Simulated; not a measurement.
## LaAs (Fm-3m): vibrational entropy S against temperature, fitted and tested on a withheld row

System: LaAs (Fm-3m), 1 La and 1 As in the cell. Cell as run: a = 4.321, b = 4.321, c = 4.321 Å, angles 60.0, 60.0, 60.0°, 2 atoms. From the study “LaAs (Fm-3m): phonons and vibrational spectra”.

Method: DFT PBEsol, scalar-relativistic, plane waves, PAW; PAW set soft_1. Settings shared by all rows: cutoff 420 eV, 12×12×12 k-mesh, 4×4×4 q-mesh, Methfessel-Paxton occupations, smearing width 0.2 eV, PAW set soft 1. The program's warnings: eigensolver not converged. Spin-orbit coupling is left out, which can matter for the heavy elements here. A phonon run warned that its eigensolver left some bands unconverged in a pass. These are harmonic frequencies at zero temperature: anharmonic shifts, linewidths and thermal expansion are left out.

Harmonic thermodynamic functions per atom, from the density of states. Interpolated from a 4×4×4 q mesh.

Computed values, one withheld:

```csv
temperature (K),vibrational entropy S (J/mol-atom/K)
0,0.00
50,4.57
100,14.93
200,29.89
300,?
400,46.54
500,52.02
600,56.53
700,60.35
800,63.66
900,66.59
1000,69.21
```

Q: What vibrational entropy S should the row at temperature = 300 K hold? Fit a suitable law to the other rows.

**Law.** At high temperature the harmonic entropy is S = 3R [ln(T/θ₀) + 1] + b/T², with kθ₀ the geometric mean of ħω, so S − 3R ln T is a straight line in 1/T² (3R = 24.943 J/(mol K), T in K). Only rows from 300 K up are used. In symbols, S − 3R ln T = c0 + c1 (10⁴/T²), with vibrational entropy S in J/mol-atom/K.

**Fit.** Least squares on 7 rows: the means are 0.026951 for 10⁴/T² and -103.035 for S − 3R ln T; the sums about the means are Sxx = 0.00210642 and Sxy = 0.0074007. So c1 = Sxy/Sxx = 3.5134 and c0 = -103.035 − c1 × 0.026951 = -103.129.

```csv
temperature (K),10⁴/T²,S − 3R ln T,computed,fit,computed − fit
400,0.0625,-102.9075,46.54,46.538,0.002
500,0.04,-102.9935,52.02,52.025,-0.005
600,0.027778,-103.0312,56.53,56.530,0.000
700,0.020408,-103.0562,60.35,60.349,0.001
800,0.015625,-103.0769,63.66,63.663,-0.003
900,0.012346,-103.0849,66.59,66.589,0.001
1000,0.01,-103.0929,69.21,69.209,0.001
```

The intercept is 3R (1 − ln θ₀), so θ₀ = exp(1 − c0/3R) = 170 K, or 118 cm⁻¹.

**Prediction.** At temperature = 300 K, 10⁴/T² = 0.11111, the fit gives S − 3R ln T = -102.7386, so the law predicts 39.533 J/mol-atom/K. The computed value is 39.53 J/mol-atom/K, within one unit of its last digit of the prediction. The row lies beyond the fitted rows, so this is an extrapolation.

Run time: 6.9 min on 4 threads of Arm Neoverse V1, shared host (DFPT phonons, PBEsol, LaAs, 2 atoms, k-mesh 12×12×12, cutoff 420 eV, q-mesh 4×4×4).

[Logs are printed without paths, hosts, clocks, repeated set-up lines and the standing remarks that a program may print on its own settings, such as how far it seeks lower states.]

[Hosts, paths, dates, database ids (printed as entryN), source tags and the programs' standing remarks are cut or masked in the printed files.]
